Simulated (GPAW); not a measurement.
# Magnetic state of Cr2FeS4 (Daubreelite) from several starts

A self-consistent run ends on one state, which hangs on the start. Several orders of Cr2FeS4 (Daubreelite) are started in GPAW and their energies compared.

Calculated with GPAW 26.7.0; PBE with U = 3.5 eV on Cr d and U = 4.5 eV on Fe d; plane waves with GPAW's PAW setups, scalar-relativistic.

### 1. The structure

The structure is cubic, space group Fd-3m (No. 227). The conventional cell has a = 9.976 Å, b = 9.976 Å, c = 9.976 Å, α = 90.00°, β = 90.00°, γ = 90.00°. Cr has 6 S at 2.40 Å nearest. Nearest to Fe lie 4 S at 2.32 Å. Nearest to S lie 1 Fe at 2.32 Å and 3 Cr at 2.40 Å. Farther neighbours and most contacts between anions are not listed.

Coordinates:

```cif
data_structure
_symmetry_space_group_name_H-M 'Fd-3m:1'
_symmetry_Int_Tables_number 227
_cell_length_a 9.9763
_cell_length_b 9.9763
_cell_length_c 9.9763
_cell_angle_alpha 90.000
_cell_angle_beta 90.000
_cell_angle_gamma 90.000
_cell_volume 992.91
loop_
_atom_site_label
_atom_site_type_symbol
_atom_site_symmetry_multiplicity
_atom_site_Wyckoff_symbol
_atom_site_fract_x
_atom_site_fract_y
_atom_site_fract_z
_atom_site_occupancy
Cr1 Cr 16 d 0.12500 0.62500 0.12500 1
Fe1 Fe 8 a 0.25000 0.25000 0.25000 1
S1 S 32 e 0.38454 0.38454 0.38454 1
```

### 2. Run 1 (ferro ++++++)

Parallel moments need no larger cell; this start tests for a ferromagnetic state only. A Hubbard U of customary size acts on the open shell; it was not fitted to this crystal.

Contents of order1.py:

```python
import json
import numpy as np
from ase import Atoms
from ase.parallel import paropen, parprint
from gpaw import GPAW

atoms = Atoms(['Cr', 'Cr', 'Cr', 'Cr', 'Fe', 'Fe', 'S', 'S', 'S', 'S', 'S', 'S', 'S', 'S'],
    cell=[[0.0, 4.98815, 4.98815],
         [4.98815, 0.0, 4.98815],
         [4.98815, 4.98815, 0.0]],
    scaled_positions=[[0.125, 0.125, 0.125],
         [0.625, 0.125, 0.125],
         [0.125, 0.125, 0.625],
         [0.125, 0.625, 0.125],
         [0.75, 0.75, 0.75],
         [0.5, 0.5, 0.5],
         [0.88454, 0.88454, 0.88454],
         [0.90362, 0.36546, 0.36546],
         [0.88454, 0.88454, 0.34638],
         [0.36546, 0.90362, 0.36546],
         [0.34638, 0.88454, 0.88454],
         [0.36546, 0.36546, 0.36546],
         [0.88454, 0.34638, 0.88454],
         [0.36546, 0.36546, 0.90362]],
    pbc=True,
    magmoms=[3.0, 3.0, 3.0, 3.0, 4.0, 4.0, 0.0, 0.0, 0.0, 0.0, 0.0, 0.0, 0.0, 0.0])
atoms.calc = GPAW(mode={'name': 'pw', 'ecut': 550},
    xc='PBE',
    kpts={'size': (4, 4, 4), 'gamma': True},
    occupations={'name': 'fermi-dirac', 'width': 0.05},
    convergence={'density': 1e-05, 'energy': 1e-05},
    maxiter=200,
    setups={'Cr': ':d,3.5', 'Fe': ':d,4.5'},
    txt='order1.txt')
e = atoms.get_potential_energy(force_consistent=True)
res = {'free_energy': e, 'energy_sigma0': atoms.get_potential_energy(), 'fermi_energy': atoms.calc.get_fermi_level()}
res['moments'] = atoms.get_magnetic_moments().tolist()
res['total'] = atoms.get_magnetic_moment()
parprint('site moments (muB):', np.round(res['moments'], 3))
parprint(f"total moment: {res['total']:.3f} muB")
parprint(f'free energy: {e:.6f} eV')
atoms.calc.write('order1.gpw')
with paropen('results.json', 'w') as f:
    json.dump(res, f)
```

Started as:

```sh
OMP_NUM_THREADS=1 mpirun -n 2 gpaw python order1.py > order1.log
```

Output:

```text
site moments (muB): [ 3.077  3.077  3.077  3.077  3.488  3.488 -0.079 -0.079 -0.079 -0.079
 -0.079 -0.079 -0.079 -0.079]
total moment: 20.000 muB
free energy: -88.223051 eV

--- order1.txt ---
Input parameters:
  mode=PW(ecut=550),
  convergence={'density': 1e-05, 'energy': 1e-05},
  kpts=MonkhorstPack(size=(4, 4, 4), gamma=True),
  maxiter=200,
  occupations=Occupations(name='fermi-dirac', width=0.05),
  setups={'Cr': ':d,3.5', 'Fe': ':d,4.5'},
  xc=XC(name='PBE')

Diagonalizing LCAO Hamiltonian
Converting LCAO to pw mode

                              S
                      S
                          Fe
                       S
                S           S

                     S
                  Fe  S

         Cr   S
             Cr

               Cr
       Cr

Atoms  # Å, Bohr magnetons
|    | symbol |        x |        y |        z |    initial magnetic moments |
|----|--------|----------|----------|----------|-----------------------------|
|  0 |     Cr | 1.247038 | 1.247038 | 1.247038 | ( 0.0000,  0.0000,  3.0000) |
|  1 |     Cr | 1.247038 | 3.741113 | 3.741113 | ( 0.0000,  0.0000,  3.0000) |
|  2 |     Cr | 3.741112 | 3.741112 | 1.247038 | ( 0.0000,  0.0000,  3.0000) |
|  3 |     Cr | 3.741113 | 1.247038 | 3.741112 | ( 0.0000,  0.0000,  3.0000) |
|  4 |     Fe | 7.482225 | 7.482225 | 7.482225 | ( 0.0000,  0.0000,  4.0000) |
|  5 |     Fe | 4.988150 | 4.988150 | 4.988150 | ( 0.0000,  0.0000,  4.0000) |
|  6 |      S | 8.824436 | 8.824436 | 8.824436 | ( 0.0000,  0.0000,  0.0000) |
|  7 |      S | 3.645939 | 6.330361 | 6.330361 | ( 0.0000,  0.0000,  0.0000) |
|  8 |      S | 6.140014 | 6.140014 | 8.824436 | ( 0.0000,  0.0000,  0.0000) |
|  9 |      S | 6.330361 | 3.645939 | 6.330361 | ( 0.0000,  0.0000,  0.0000) |
| 10 |      S | 8.824436 | 6.140014 | 6.140014 | ( 0.0000,  0.0000,  0.0000) |
| 11 |      S | 3.645939 | 3.645939 | 3.645939 | ( 0.0000,  0.0000,  0.0000) |
| 12 |      S | 6.140014 | 8.824436 | 6.140014 | ( 0.0000,  0.0000,  0.0000) |
| 13 |      S | 6.330361 | 6.330361 | 3.645939 | ( 0.0000,  0.0000,  0.0000) |

Unit cell  # Å
| periodic |        x |        y |        z |  lengths |    angles |
|----------|----------|----------|----------|----------|-----------|
|      yes | 0.000000 | 4.988150 | 4.988150 | 7.054309 | 60.000000 |
|      yes | 4.988150 | 0.000000 | 4.988150 | 7.054309 | 60.000000 |
|      yes | 4.988150 | 4.988150 | 0.000000 | 7.054309 | 60.000000 |

Number of symmetries: 24

BZ-sampling:
  Number of BZ points: 64
  Number of IBZ points: 8

  Monkhorst-Pack size: [4, 4, 4]
  Monkhorst-Pack shift: [0.125, 0.125, 0.125]

K-points  # in reciprocal-cell coordinates
|   |                                coordinates |     weight |
|---|--------------------------------------------|------------|
| 0 | (  0.00000000,   0.00000000,   0.00000000) | 0.01562500 |
| 1 | (  0.25000000,   0.25000000,   0.00000000) | 0.09375000 |
| 2 | (  0.25000000,   0.25000000,   0.25000000) | 0.12500000 |
| 3 | (  0.50000000,   0.25000000,  -0.25000000) | 0.09375000 |
| 4 | (  0.50000000,   0.25000000,   0.25000000) | 0.18750000 |
| 5 | (  0.50000000,   0.50000000,   0.00000000) | 0.04687500 |
| 6 | (  0.50000000,   0.50000000,   0.25000000) | 0.37500000 |
| 7 | (  0.50000000,   0.50000000,   0.50000000) | 0.06250000 |

Plane wave coefficients: 7343
Cutoff: 550.0 eV

Spin-components: 2 (collinear spins)
Bands:           69
Projectors:      76
Spin-degeneracy: 1
Datatype:        complex128

Parallelization:
  kpt:    2
  domain: 1
  band:   1

Density:
  Valence electrons: 88.0
  Components: 2
  Grid points: [40 40 40]
  Charge: 0.0  # |e|

Potential:
  Grid points: [40 40 40]

species:
  Cr:
    name:    Chromium
    Z:       24.0
    valence: 6
    core:    18
    charge:  0.0  # [|e|]
    Hubbard: {U: 3.5,  # eV
              l: 2,
              scale: True}
    compensation charges:
      type: gauss
      rc: 0.35  # [Å]
      lmax: 2
    cutoffs:
      filter: 2.14  # [Å]
      core: 3.04  # [Å]
    projectors
    | kind |    occ | energy [eV] | rcut [Å] |
    |------|--------|-------------|----------|
    |   4s |  1.000 |      -4.007 |    1.164 |
    |   4p |  0.000 |      -0.989 |    1.217 |
    |   3d |  5.000 |      -2.913 |    1.111 |
    |    s |        |      23.205 |    1.164 |
    |    p |        |      26.223 |    1.217 |
    |    d |        |      24.299 |    1.111 |

    Using partial waves for Cr as LCAO basis

  Fe:
    name:    Iron
    Z:       26.0
    valence: 8
    core:    18
    charge:  0.0  # [|e|]
    Hubbard: {U: 4.5,  # eV
              l: 2,
              scale: True}
    compensation charges:
      type: gauss
      rc: 0.33  # [Å]
      lmax: 2
    cutoffs:
      filter: 2.06  # [Å]
      core: 2.67  # [Å]
    projectors
    | kind |    occ | energy [eV] | rcut [Å] |
    |------|--------|-------------|----------|
    |   4s |  2.000 |      -5.291 |    1.164 |
    |   4p |  0.000 |      -1.326 |    1.058 |
    |   3d |  6.000 |      -7.505 |    1.058 |
    |    s |        |      21.920 |    1.164 |
    |    p |        |      25.885 |    1.058 |
    |    d |        |      19.706 |    1.058 |

    Using partial waves for Fe as LCAO basis

  S:
    name:    Sulfur
    Z:       16.0
    valence: 6
    core:    10
    charge:  0.0  # [|e|]
    compensation charges:
      type: gauss
      rc: 0.24  # [Å]
      lmax: 2
    cutoffs:
      filter: 1.77  # [Å]
      core: 1.66  # [Å]
    projectors
    | kind |    occ | energy [eV] | rcut [Å] |
    |------|--------|-------------|----------|
    |   3s |  2.000 |     -17.254 |    0.974 |
    |   3p |  4.000 |      -7.008 |    0.979 |
    |    s |        |       9.957 |    0.974 |
    |    p |        |      20.203 |    0.979 |
    |    d |        |       0.000 |    0.900 |

    Using partial waves for S as LCAO basis

Reference energy: -270429.378179  # eV

eigensolver:
  PPCG
  Converge bands: occupied
  niter=2

density mixing:
  MSR1-Mixer
  Pratt-step length: 0.05
  Maximum mixing coefficient: 0.75
  Old densities: 10
  SVD Regularization: 0.005
  Good broyden scale: 1.0
  Trust region scale: 1.0
  Backstep threshold: 4.0
  History deletion threshold: 6.0
  Fourier metric: weight=20.0, sigma=0.015

occupation numbers:
  Fermi-Dirac:
    width: 0.0500  # eV

poisson solver:
  ecut: 4400.0  # eV

xc functional:
  name: PBE with 2 nearest neighbor stencil

convergence criteria:
- Maximum integral of absolute [dens]ity change: 1e-05 electrons / valence electron
- Maximum [total energy] change in last 3 cyles: 1e-05 eV / valence electron
- Maximum integral of absolute [eigenst]ate change: 4e-08 eV^2 / valence electron
maximum number of iterations: 200

SCF iterations
|iter     |      energy | eigst |  dens |  magmom |
|---------|-------------|-------|-------|---------|
|iter:   1|  -86.363811 | +0.30 |       | +19.9476|
|iter:   2|  -83.876375 | -0.96 | -0.65 | +20.1452|
|iter:   3|  -86.841759 | -0.77 | -0.71 | +21.7526|
|iter:   4|  -86.976086 | -0.92 | -0.91 | +21.2070|
|iter:   5|  -87.430173 | -1.24 | -0.95 | +21.7888|
|iter:   6|  -87.545234 | -1.80 | -1.19 | +22.1602|
|iter:   7|  -87.702924 | -2.35 | -1.36 | +21.6760|
|iter:   8|  -88.100369 | -1.90 | -1.49 | +20.4400|
|iter:   9|  -88.166720 | -2.56 | -2.03 | +19.9549|
|iter:  10|  -88.174859 | -3.48 | -2.30 | +19.9457|
|iter:  11|  -88.181012 | -4.05 | -2.51 | +20.0171|
|iter:  12|  -88.175443 | -4.45 | -2.10 | +19.9868|
|iter:  13|  -88.176145 | -4.32 | -2.67 | +19.9719|
|iter:  14|  -88.175569c| -4.90 | -2.46 | +19.9695|
|iter:  15|  -88.175934c| -5.17 | -3.04 | +20.0119|
|iter:  16|  -88.175976c| -5.62 | -3.31 | +20.0176|
|iter:  17|  -88.176105c| -5.55 | -3.41 | +20.0024|
|iter:  18|  -88.176128c| -5.88 | -3.72 | +19.9992|
|iter:  19|  -88.176129c| -6.57 | -4.04 | +19.9999|
|iter:  20|  -88.176130c| -7.01 | -4.35 | +19.9999|
|iter:  21|  -88.176132c| -7.59c| -4.62 | +20.0000|
|iter:  22|  -88.176133c| -7.75c| -5.24c| +19.9999|

Converged in 22 steps
Energy contributions relative to reference atoms: (reference = -270429.378179)

Energy contributions:
  Kinetic:         120.441807
  Coulomb:        -121.900731
  Zero:              0.791869
  External:          0.000000
  Xc:              -87.462158
  Entropy:          -0.093838
  Spinorbit:         0.000000
  ----------------------------
  Free energy:     -88.223051
  Extrapolated:    -88.176133

dipole moment: (15.112693, 15.112693, 15.112693)  # |e|*Ang

Total magnetic moment: (0.000000, 0.000000, 19.999944)

Local magnetic moments
|        x |        y |         z |
|----------|----------|-----------|
| 0.000000 | 0.000000 |  3.077239 |  # Cr   0
| 0.000000 | 0.000000 |  3.077239 |  # Cr   1
| 0.000000 | 0.000000 |  3.077239 |  # Cr   2
| 0.000000 | 0.000000 |  3.077239 |  # Cr   3
| 0.000000 | 0.000000 |  3.487860 |  # Fe   4
| 0.000000 | 0.000000 |  3.487844 |  # Fe   5
| 0.000000 | 0.000000 | -0.078948 |  # S    6
| 0.000000 | 0.000000 | -0.078949 |  # S    7
| 0.000000 | 0.000000 | -0.078948 |  # S    8
| 0.000000 | 0.000000 | -0.078949 |  # S    9
| 0.000000 | 0.000000 | -0.078948 |  # S   10
| 0.000000 | 0.000000 | -0.078949 |  # S   11
| 0.000000 | 0.000000 | -0.078948 |  # S   12
| 0.000000 | 0.000000 | -0.078949 |  # S   13

Fermi level: 6.686
Eigenvalues  # (at kpt = [0.000, 0.000, 0.000])
| band index |      eig [eV] | occ [0-1] |      eig [eV] | occ [0-1] |
|------------|---------------|-----------|---------------|-----------|
|          0 |        -7.807 |     1.000 |        -7.782 |     1.000 |
|        ... |               |           |               |           |
|         37 |         3.458 |     1.000 |         8.309 |     0.000 |
|         38 |         3.458 |     1.000 |         8.309 |     0.000 |
|         39 |         3.458 |     1.000 |         8.531 |     0.000 |
|         40 |         3.506 |     1.000 |         8.531 |     0.000 |
|         41 |         3.506 |     1.000 |         8.531 |     0.000 |
|         42 |         3.877 |     1.000 |         9.395 |     0.000 |
|         43 |         3.877 |     1.000 |         9.395 |     0.000 |
|         44 |         3.877 |     1.000 |         9.395 |     0.000 |
|         45 |         4.298 |     1.000 |         9.696 |     0.000 |
|         46 |         4.298 |     1.000 |         9.696 |     0.000 |
|         47 |         4.298 |     1.000 |         9.696 |     0.000 |
|         48 |         4.356 |     1.000 |        10.195 |     0.000 |
|         49 |         4.356 |     1.000 |        10.195 |     0.000 |
|         50 |         4.356 |     1.000 |        10.195 |     0.000 |
|         51 |         6.176 |     1.000 |        10.454 |     0.000 |
|         52 |         6.176 |     1.000 |        10.454 |     0.000 |
|        ... |               |           |               |           |
|         68 |        11.603 |     0.000 |        12.332 |     0.000 |

No gap
No difference between direct/indirect transitions
```

Run time: 3 min. Hardware: 2 MPI ranks of Arm Neoverse V2, shared host; peak memory 0.88 GiB; 6.1 min of CPU time.

Spin moment in the augmentation sphere by atom:

```tsv
atom	spin moment in the augmentation sphere (μB)
Cr1	3.08
Cr2	3.08
Cr3	3.08
Cr4	3.08
Fe5	3.49
Fe6	3.49
S7	-0.08
S8	-0.08
S9	-0.08
S10	-0.08
S11	-0.08
S12	-0.08
S13	-0.08
S14	-0.08
```

Numbers from this step:

* magnetization: 20.00 μB
* final state: ferromagnetic

After 22 cycles the largest moment stands at 3.49 μB.

(Continued in part 2 of 2.)

[Logs and program files are shortened in this print: banners, set-up blocks, solver, clock and traceback lines can be left out without a mark of their own.]

[Logs are printed without paths, hosts, clocks, repeated set-up lines and the standing remarks that a program may print on its own settings, such as how far it seeks lower states.]

[Hosts, paths, dates, database ids (printed as entryN), source tags and the programs' standing remarks are cut or masked in the printed files.]

[Where a cell is said to come from a database of computed structures, the database is the Materials Project.]
